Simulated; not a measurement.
## The GaAs/GaP superlattice along [001]: levels across the interface

How do the two sides of the GaAs/GaP superlattice along [001] line up?

Calculated with an electronic-structure code; DFT, LDA, plane-wave PAW, default files, scalar-relativistic.

**1. The starting structure**

The cell holds 16 atoms: 8 Ga, 4 As and 4 P. Its edges and angles: a = 3.854 Å, b = 3.854 Å, c = 22.655 Å, α = 90.0°, β = 90.0°, γ = 90.0°. It derives from GaAs and GaP. How the cell was made: superlattice; lower half GaAs; upper half GaP; 8 atomic planes a side; in-plane lattice 5.4505 Å as the cubic edge. The structure's axis is c.

**2. Relaxation**

Atoms near a foreign or missing neighbour move off the ideal sites, so they are relaxed first.

File input.yaml:

```yaml
crystal:
  lattice:
    - [3.8540855109, 0.0, 0.0]
    - [0.0, 3.8540855109, 0.0]
    - [0.0, 0.0, 22.65544]
  atoms:
    - { symbol: Ga, position: [0.0, 0.0, 0.0] }
    - { symbol: As, position: [0.5, 0.0, 0.0648544014] }
    - { symbol: Ga, position: [0.5, 0.5, 0.1297088028] }
    - { symbol: As, position: [0.0, 0.5, 0.1945632042] }
    - { symbol: Ga, position: [0.0, 0.0, 0.2594176057] }
    - { symbol: As, position: [0.5, 0.0, 0.3242720071] }
    - { symbol: Ga, position: [0.5, 0.5, 0.3891264085] }
    - { symbol: As, position: [0.0, 0.5, 0.4539808099] }
    - { symbol: Ga, position: [0.0, 0.0, 0.5188352113] }
    - { symbol: P, position: [0.5, 0.0, 0.5789808099] }
    - { symbol: Ga, position: [0.5, 0.5, 0.6391264085] }
    - { symbol: P, position: [0.0, 0.5, 0.6992720071] }
    - { symbol: Ga, position: [0.0, 0.0, 0.7594176057] }
    - { symbol: P, position: [0.5, 0.0, 0.8195632042] }
    - { symbol: Ga, position: [0.5, 0.5, 0.8797088028] }
    - { symbol: P, position: [0.0, 0.5, 0.9398544014] }
kpoints:
  mp_grid: { grid: [6, 6, 1] }
scf:
  occupations: { method: fermi_dirac, width: 0.02 }
  n_extra_bands: 16
hamiltonian:
  xc: lda
  pseudopotentials: { kind: paw }
output:
  forces: true
relax:
  f_tol: 0.03
  max_steps: 40
  cell: { fix: [a, b, angles] }
```

Started as:

```
> dft run input.yaml --threads 4 --pin off --max-ram 10240MiB --backend cpu --events-out ev --progress --plain --runs-dir out
```

Numbers of over 12 decimals in the logs are rounded to 6 here.

Log:

```text
scf.n_extra_bands = 16 over 92 filled bands (N_el = 184.0): the run solves 108 bands
Engine: dft, aarch64-unknown-linux-gnu
Pseudopotentials: kind: paw
Pseudopotential: Ga, paw, valence charge 13, recommended cutoff 420 eV (normal), Ga.paw
Pseudopotential: As, paw, valence charge 15, recommended cutoff 420 eV (normal), As.paw
Pseudopotential: P, paw, valence charge 5, recommended cutoff 420 eV (normal), P.paw
Functional definition: SPW92
  exchange = slater_x
  correlation = pw_c
Crystal: 16 atoms, lattice volume = 336.523 Å³
Basis set: ecut = 420 eV, 6643 PW (Γ)
Bands: 108, of which v1, the nominal top of the filled ones, is band 92 counted from 1 (91 counted from 0)
Symmetry: 8 space group operations
Space group: P-4m2 (ITA 115), of the structure as read, at distance tolerance 7.0e-5 Å
k-points: 10 of 36
Non-local potential: Ga, projectors of the file, l = 0: 2, l = 1: 2, l = 2: 3, l = 3: 1
Non-local potential: As, projectors of the file, l = 0: 2, l = 1: 2, l = 2: 3, l = 3: 1
Non-local potential: P, projectors of the file, l = 0: 2, l = 1: 2, l = 2: 2
PAW form: soft (Blöchl's): semilocal exchange-correlation on the pseudo side does not see the compensation charge
PAW frozen core: Ga, regenerated for the run's functional, and the local potential with it (the file was generated under x = pbe(κ = 0.804, μ = 0.219515), c = pbe(β = 0.066725))
PAW frozen core: As, regenerated for the run's functional, and the local potential with it (the file was generated under x = pbe(κ = 0.804, μ = 0.219515), c = pbe(β = 0.066725))
PAW frozen core: P, regenerated for the run's functional, and the local potential with it (the file was generated under x = pbe(κ = 0.804, μ = 0.219515), c = pbe(β = 0.066725))
PAW one-centre angular grid: Ga, 590 points (default); XC on 64 Gauss nodes
PAW one-centre angular grid: As, 590 points (default); XC on 64 Gauss nodes
PAW one-centre angular grid: P, 110 points (default); XC on 64 Gauss nodes
Initial density: superposition of atomic densities (neutral atoms: chi_scale 0, normalization atom), corrected by the library's trained network
Initial wavefunctions: pseudopotential atomic-orbital guess
Functional: x = slater, c = lda
SCF iter   1: F=—  HF=-51660.034242 eV  |F-HF|=—  |Δ(HF+E_count)|=         —  Δρ=5.74e-3  dr2=1.30e-1  ethr=1.77e-3  ⟨swp⟩=7.2  Hψ=4200  notcnv=0  defer=3
preconditioner: auto → Resta (q_TF=auto, 2.467 Å⁻¹)  ε∞=4.0  [insulator: Δε(μ)=0.856 eV  Ē_g=13.915 eV  σ=0.020 eV  W_gap=1.00  n_scr=96 (ndim 8)  ℏωp=24.3 eV  f_vac=0.037  D(μ)=0.00/eV (n_scr^D=0)  ε∞_Penn≈4.0]
SCF iter   2: F=—  HF=-51659.992250 eV  |F-HF|=—  |Δ(HF+E_count)|=   4.20e-2  Δρ=3.11e-3  dr2=2.88e-2  ethr=7.09e-5  ⟨swp⟩=2.5  Hψ=1512  notcnv=0  defer=90
SCF iter   3: F=—  HF=-51659.987659 eV  |F-HF|=—  |Δ(HF+E_count)|=   4.59e-3  Δρ=1.28e-3  dr2=7.79e-3  ethr=1.57e-5  ⟨swp⟩=2.8  Hψ=1315  notcnv=0  defer=90
SCF iter   4: F=—  HF=-51659.986784 eV  |F-HF|=—  |Δ(HF+E_count)|=   8.75e-4  Δρ=3.08e-4  dr2=3.57e-4  ethr=4.24e-6  ⟨swp⟩=3.0  Hψ=1407  notcnv=0  defer=90
SCF iter   5: F=—  HF=-51659.986763 eV  |F-HF|=—  |Δ(HF+E_count)|=   2.12e-5  Δρ=1.22e-4  dr2=4.95e-5  ethr=1.94e-7  ⟨swp⟩=2.2  Hψ=1931  notcnv=0  defer=90
SCF iter   6: F=—  HF=-51659.986583 eV  |F-HF|=—  |Δ(HF+E_count)|=   1.81e-4  Δρ=4.31e-5  dr2=8.15e-6  ethr=2.69e-8  ⟨swp⟩=2.0  Hψ=2000  notcnv=0  defer=90
SCF iter   7: F=—  HF=-51659.986583 eV  |F-HF|=—  |Δ(HF+E_count)|=   2.73e-8  Δρ=1.54e-5  dr2=1.16e-6  ethr=4.43e-9  ⟨swp⟩=2.0  Hψ=1673  notcnv=0  defer=90
SCF iter   8: F=-51659.986582 eV  HF=-51659.986582 eV  |F-HF|=2.72e-9  |Δ(HF+E_count)|=   3.27e-7  Δρ=4.80e-6  dr2=7.97e-8  ethr=5.43e-11  ⟨swp⟩=4.0  Hψ=4971  notcnv=0
SCF 1 converged in 8 iterations: F = -51659.986582 eV  dr2 = 7.97e-8
  greatest PAW one-centre occupation: 0.999 electrons in one spin orbital (limit 2), on the As atom at site 3 (counted from 0), in its partial waves of l = 2
relax step   1: F+E_penalty+E_count = -51659.98658221 eV  Δ(F+E_penalty+E_count) = +0.000e0 eV  max|allowed force component| = 4.701e-2 eV/Å  Δτ_max = 0.0000 Å  P = -1.095 GPa  Ω = 336.523 Å³  fix = [a, b, alpha, beta, gamma]  reactions: a -0.057, b -0.057 GPa  (8 SCF iters, dr2 threshold 1.00e-7 eV, accepted)
Crystal: 16 atoms, lattice volume = 328.897 Å³
Basis set: ecut = 420 eV, 6465 PW (Γ)
Initial density: handed on by an earlier stage of this run
Initial wavefunctions: those handed on with the density
iter 1 solved again at ethr=9.32e-6 eV; its pass at ethr=3.10e-3 eV (dr2=1.72e-2 eV) is discarded
SCF iter   1: F=—  HF=-51660.070906 eV  |F-HF|=—  |Δ(HF+E_count)|=         —  Δρ=1.91e-3  dr2=1.72e-2  ethr=9.32e-6  ⟨swp⟩=3.8  Hψ=5452  notcnv=0
preconditioner: auto → Resta (q_TF=auto, 2.477 Å⁻¹)  ε∞=4.1  [insulator: Δε(μ)=1.089 eV  Ē_g=14.001 eV  σ=0.020 eV  W_gap=1.00  n_scr=96 (ndim 8)  ℏωp=24.6 eV  f_vac=0.020  D(μ)=0.00/eV (n_scr^D=0)  ε∞_Penn≈4.1]
SCF iter   2: F=—  HF=-51660.068117 eV  |F-HF|=—  |Δ(HF+E_count)|=   2.79e-3  Δρ=1.15e-3  dr2=4.01e-3  ethr=9.32e-6  ⟨swp⟩=3.5  Hψ=1353  notcnv=0
SCF iter   3: F=—  HF=-51660.067427 eV  |F-HF|=—  |Δ(HF+E_count)|=   6.90e-4  Δρ=4.80e-4  dr2=1.05e-3  ethr=2.18e-6  ⟨swp⟩=2.0  Hψ=1198  notcnv=0
SCF iter   4: F=—  HF=-51660.067107 eV  |F-HF|=—  |Δ(HF+E_count)|=   3.20e-4  Δρ=7.96e-5  dr2=2.52e-5  ethr=5.71e-7  ⟨swp⟩=2.1  Hψ=1398  notcnv=0
SCF iter   5: F=—  HF=-51660.067108 eV  |F-HF|=—  |Δ(HF+E_count)|=   1.14e-6  Δρ=3.89e-5  dr2=4.19e-6  ethr=1.37e-8  ⟨swp⟩=2.4  Hψ=2013  notcnv=0
SCF iter   6: F=-51660.067106 eV  HF=-51660.067106 eV  |F-HF|=3.74e-7  |Δ(HF+E_count)|=   1.57e-6  Δρ=1.55e-5  dr2=6.64e-7  ethr=8.70e-10  ⟨swp⟩=5.1  Hψ=4498  notcnv=0
SCF 2 converged in 6 iterations: F = -51660.067106 eV  dr2 = 6.64e-7
relax step   2: F+E_penalty+E_count = -51660.06710612 eV  Δ(F+E_penalty+E_count) = -8.052e-2 eV  max|allowed force component| = 3.869e-2 eV/Å  Δτ_max = 0.0202 Å  P = +0.792 GPa  Ω = 328.897 Å³  energy of the carried Pulay correction = +1.806e-3 eV  fix = [a, b, alpha, beta, gamma]  reactions: a +1.230, b +1.230 GPa  (6 SCF iters, dr2 threshold 1.60e-6 eV, accepted)
Crystal: 16 atoms, lattice volume = 328.666 Å³
iter 1 solved again at ethr=3.26e-7 eV; its pass at ethr=3.10e-3 eV (dr2=5.99e-4 eV) is discarded
SCF iter   1: F=—  HF=-51660.067892 eV  |F-HF|=—  |Δ(HF+E_count)|=         —  Δρ=6.48e-4  dr2=6.37e-4  ethr=3.26e-7  ⟨swp⟩=3.9  Hψ=4776  notcnv=0
preconditioner: auto → Resta (q_TF=auto, 2.477 Å⁻¹)  ε∞=4.1  [insulator: Δε(μ)=1.106 eV  Ē_g=14.003 eV  σ=0.020 eV  W_gap=1.00  n_scr=96 (ndim 8)  ℏωp=24.6 eV  f_vac=0.024  D(μ)=0.00/eV (n_scr^D=0)  ε∞_Penn≈4.1]
SCF iter   2: F=—  HF=-51660.067787 eV  |F-HF|=—  |Δ(HF+E_count)|=   1.05e-4  Δρ=3.27e-4  dr2=1.68e-4  ethr=3.26e-7  ⟨swp⟩=1.5  Hψ=1112  notcnv=0
SCF iter   3: F=—  HF=-51660.067758 eV  |F-HF|=—  |Δ(HF+E_count)|=   2.86e-5  Δρ=9.42e-5  dr2=6.28e-5  ethr=9.14e-8  ⟨swp⟩=2.3  Hψ=1571  notcnv=0
SCF iter   4: F=—  HF=-51660.067566 eV  |F-HF|=—  |Δ(HF+E_count)|=   1.93e-4  Δρ=1.70e-5  dr2=2.21e-6  ethr=3.41e-8  ⟨swp⟩=1.9  Hψ=1206  notcnv=0
SCF iter   5: F=—  HF=-51660.067566 eV  |F-HF|=—  |Δ(HF+E_count)|=   2.27e-7  Δρ=6.53e-6  dr2=3.18e-7  ethr=1.20e-9  ⟨swp⟩=2.6  Hψ=2028  notcnv=0
SCF iter   6: F=-51660.067566 eV  HF=-51660.067566 eV  |F-HF|=1.17e-8  |Δ(HF+E_count)|=   4.46e-8  Δρ=2.37e-6  dr2=1.62e-8  ethr=5.08e-11  ⟨swp⟩=5.1  Hψ=4048  notcnv=0
SCF 3 converged in 6 iterations: F = -51660.067566 eV  dr2 = 1.62e-8
relax step   3: F+E_penalty+E_count = -51660.06756558 eV  Δ(F+E_penalty+E_count) = -4.595e-4 eV  max|allowed force component| = 3.136e-3 eV/Å  Δτ_max = 0.0101 Å  P = +0.851 GPa  Ω = 328.666 Å³  energy of the carried Pulay correction = +1.862e-3 eV  fix = [a, b, alpha, beta, gamma]  reactions: a +1.274, b +1.274 GPa  (6 SCF iters, dr2 threshold 9.36e-8 eV, accepted)
Initial wavefunctions: pseudopotential atomic-orbital guess (no wavefunctions were taken with the density)
iter 1 solved again at ethr=8.90e-7 eV; its pass at ethr=3.10e-3 eV (dr2=1.64e-3 eV) is discarded
SCF iter   1: F=—  HF=-51660.066017 eV  |F-HF|=—  |Δ(HF+E_count)|=         —  Δρ=2.87e-5  dr2=5.92e-7  ethr=8.90e-7  ⟨swp⟩=3.4  Hψ=6783  notcnv=0
eigensolver tolerance schedule: the retry pair's looser diagonalisation over-reported the residual by 2766.21 of it (diagonalisation noise at 3.87 of the residual, at the tolerance the schedule requests for it); recorded, not acted on — ethr = c·dr2/N_el stays at c = 1.0e-1
preconditioner: auto → Resta (q_TF=auto, 2.477 Å⁻¹)  ε∞=4.1  [insulator: Δε(μ)=1.105 eV  Ē_g=14.003 eV  σ=0.020 eV  W_gap=1.00  n_scr=96 (ndim 8)  ℏωp=24.6 eV  f_vac=0.025  D(μ)=0.00/eV (n_scr^D=0)  ε∞_Penn≈4.1]
SCF iter   2: F=—  HF=-51660.065842 eV  |F-HF|=—  |Δ(HF+E_count)|=   1.75e-4  Δρ=1.94e-5  dr2=4.27e-7  ethr=3.22e-10  ⟨swp⟩=3.8  Hψ=2825  notcnv=0
SCF iter   3: F=—  HF=-51660.065842 eV  |F-HF|=—  |Δ(HF+E_count)|=   5.34e-8  Δρ=5.02e-6  dr2=3.12e-8  ethr=2.32e-10  ⟨swp⟩=2.0  Hψ=1608  notcnv=0
SCF iter   4: F=—  HF=-51660.065842 eV  |F-HF|=—  |Δ(HF+E_count)|=   2.65e-8  Δρ=9.00e-7  dr2=5.01e-9  ethr=1.70e-11  ⟨swp⟩=2.0  Hψ=2018  notcnv=0
SCF iter   5: F=—  HF=-51660.065842 eV  |F-HF|=—  |Δ(HF+E_count)|=  8.51e-10  Δρ=4.06e-7  dr2=3.62e-10  ethr=2.73e-12  ⟨swp⟩=2.2  Hψ=1764  notcnv=0
SCF iter   6: F=-51660.065842 eV  HF=-51660.065842 eV  |F-HF|=1.46e-10  |Δ(HF+E_count)|=  5.17e-10  Δρ=1.64e-7  dr2=1.24e-10  ethr=1.00e-12  ⟨swp⟩=4.6  Hψ=3912  notcnv=0
SCF 4 converged in 6 iterations: F = -51660.065842 eV  dr2 = 1.24e-10
relax step   4: F+E_penalty+E_count = -51660.06584234 eV  Δ(F+E_penalty+E_count) = +1.723e-3 eV  max|allowed force component| = 3.119e-3 eV/Å  Δτ_max = 0.0000 Å  P = +0.849 GPa  Ω = 328.666 Å³  fix = [a, b, alpha, beta, gamma]  reactions: a +1.274, b +1.274 GPa  stress off target by 2.47e-4 GPa on what of the cell is left free  SCF on the basis re-selected at this cell (its energy is not comparable with the rows above)  (6 SCF iters)
basis re-selected at this cell: Δ(F+E_penalty+E_count) = +1.723e-3 eV, ΔP = -0.002 GPa vs the last step (what re-selecting the basis moved, of the pressure what is left beyond the Pulay correction that the steps carried, after the strain that the cell walked since its last selection, with what the two solves' SCF thresholds leave and, on support functions, any second-order correction that the steps lacked; it is no measure of the basis error at this ecutwfc). The dense FFT grid was sized anew with the basis: this SCF ran on 27×27×150 points, the steps before it on 27×27×160, so part of this shift can come from that change (see relax.cell in the input reference). [rest of the remark cut]
SCF converged after 6 iterations
Free energy (F): -51660.065842 eV
Harris-Foulkes:  -51660.065842 eV  (|F-HF|=1.46e-10)
Internal energy: -51660.065842 eV  (E = F + TS)
E sigma→0 (E₀):  -51660.065842 eV
Fermi energy:    8.602346 eV
--- Per-component energies (eV) ---
  E_band       = -1476.808150
  E_kinetic    = 1637.013845
  E_local      = -30792.759516  (includes V_loc(G=0)·N_el)
  E_nonlocal   = 893.957852
  E_hartree    = 15130.019383
  E_xc         = -1117.159021
  E_vxc        = -1038.633442  (∫ρ·V_xc dr)
  E_paw        = -24477.740300  (= ΣΔE_a)
  E_vpaw       = -2436.425320  (= ΣTr[D̂ρ^β])
  E_aug_tail   = -0.000996  (compensation charges beyond the density's cutoff)
  E_ewald      = -12955.995255
  E_core_change = 22.598165  (= ΣΔE_core)
  E_smearing   = -0.000000  (= −TS)
  E_closure    = 0.000000  (closes the sum)
  Σ components = -51660.065842   (vs F -51660.065842, Δ=0.00e0)
--- Forces (eV/Å), atoms counted from 1 ---
  atom   1  Ga    -0.00000000     0.00000000     0.00049190
  atom   2  As     0.00000000     0.00000000     0.00268493
  atom   3  Ga    -0.00000000     0.00000000    -0.00097093
  atom   4  As     0.00000000     0.00000000    -0.00041513
  atom   5  Ga    -0.00000000     0.00000000     0.00000000
  atom   6  As     0.00000000     0.00000000     0.00041513
  atom   7  Ga    -0.00000000     0.00000000     0.00097093
  atom   8  As     0.00000000     0.00000000    -0.00268493
  atom   9  Ga    -0.00000000     0.00000000    -0.00049190
  atom  10  P      0.00000000     0.00000000    -0.00311899
  atom  11  Ga    -0.00000000     0.00000000     0.00096502
  atom  12  P      0.00000000     0.00000000    -0.00004263
  atom  13  Ga    -0.00000000     0.00000000     0.00000000
  atom  14  P      0.00000000     0.00000000     0.00004263
  atom  15  Ga    -0.00000000     0.00000000    -0.00096502
  atom  16  P      0.00000000     0.00000000     0.00311899
  max |Σ_I F_I| component: 1.38e-16 eV/Å
--- Stress (GPa, compression-positive) ---
        1.273581       0.000000       0.000000
        0.000000       1.273581       0.000000
        0.000000       0.000000      -0.000247
  P = ⅓ Tr σ = 0.8490 GPa (8.490 kbar)
--- Relaxed structure (3 steps of the walk, 3 accepted, 1 SCFs on fresh bases) ---
  F+E_penalty+E_count = -51660.06584234 eV   max|allowed force component| = 3.119e-3 eV/Å   (the final SCF, on the basis selected at the relaxed cell)
  cell:  # Å, volume = 328.6662 Å³
    - [3.8540855109, 0.0, 0]
    - [0.0, 3.8540855109, 0.0]
    - [0, 0.0, 22.126481]
  atoms:
    - { symbol: Ga, position: [0, 0.0, 0.00044926] }
    - { symbol: As, position: [0.5, 0.0, 0.065222] }
    - { symbol: Ga, position: [0.5, 0.5, 0.129897] }
    - { symbol: As, position: [0, 0.5, 0.194658] }
    - { symbol: Ga, position: [0, 0.0, 0.259418] }
    - { symbol: As, position: [0.5, 0.0, 0.324177] }
    - { symbol: Ga, position: [0.5, 0.5, 0.388939] }
    - { symbol: As, position: [0, 0.5, 0.453613] }
    - { symbol: Ga, position: [0, 0.0, 0.518386] }
    - { symbol: P, position: [0.5, 0.0, 0.578616] }
    - { symbol: Ga, position: [0.5, 0.5, 0.638936] }
    - { symbol: P, position: [0, 0.5, 0.699174] }
    - { symbol: Ga, position: [0, 0.0, 0.759418] }
    - { symbol: P, position: [0.5, 0.0, 0.819661] }
    - { symbol: Ga, position: [0.5, 0.5, 0.879899] }
    - { symbol: P, position: [0, 0.5, 0.940219] }
```

Elapsed: 38 s, on 4 threads of Arm Neoverse V1, shared host; peak memory 1.1 GiB.

Relaxation path:

```
step  energy less that of the first step (eV)  largest force component (eV/Å)  pressure (GPa)  volume (Å³)
   1                                   0.0000                          0.0470           -1.10       336.52
   2                                  -0.0805                          0.0387            0.79       328.90
   3                                  -0.0810                          0.0031            0.85       328.67
  4*                                  -0.0793                          0.0031            0.85       328.67
```

Relaxation steps marked * repeat the geometry before them on a plane-wave basis chosen anew for their cell, so energy and pressure can jump there.

The run keeps the 8 symmetry operations that it works with, so distortions that break them were not tested.

```
     cell as run  before   after  change
           a (Å)   3.854   3.854  +0.0 %
           b (Å)   3.854   3.854  +0.0 %
           c (Å)  22.655  22.126  -2.3 %
volume (Å³/atom)   21.03   20.54  -2.3 %
```

This step gave:

| Item | Value |
| --- | --- |
| free energy | -51660.0658 eV |
| Fermi energy | 8.602 eV |
| gap by band count | 1.105 eV |
| symmetry operations | 8 |
| pressure | 0.8490 GPa |

The relaxation ends with a largest force component of 0.0031 eV/Å.

(Part 1 of 4 ends here.)

[Logs are printed without paths, hosts, clocks, repeated set-up lines and the standing remarks that a program may print on its own settings, such as how far it seeks lower states.]

[Hosts, paths, dates, database ids (printed as entryN), source tags and the programs' standing remarks are cut or masked in the printed files.]

[Maps of the electrostatic potential energy from the program leave out the sawtooth potential of an applied field or a dipole correction, so their vacuum need not be flat; work functions include it.]
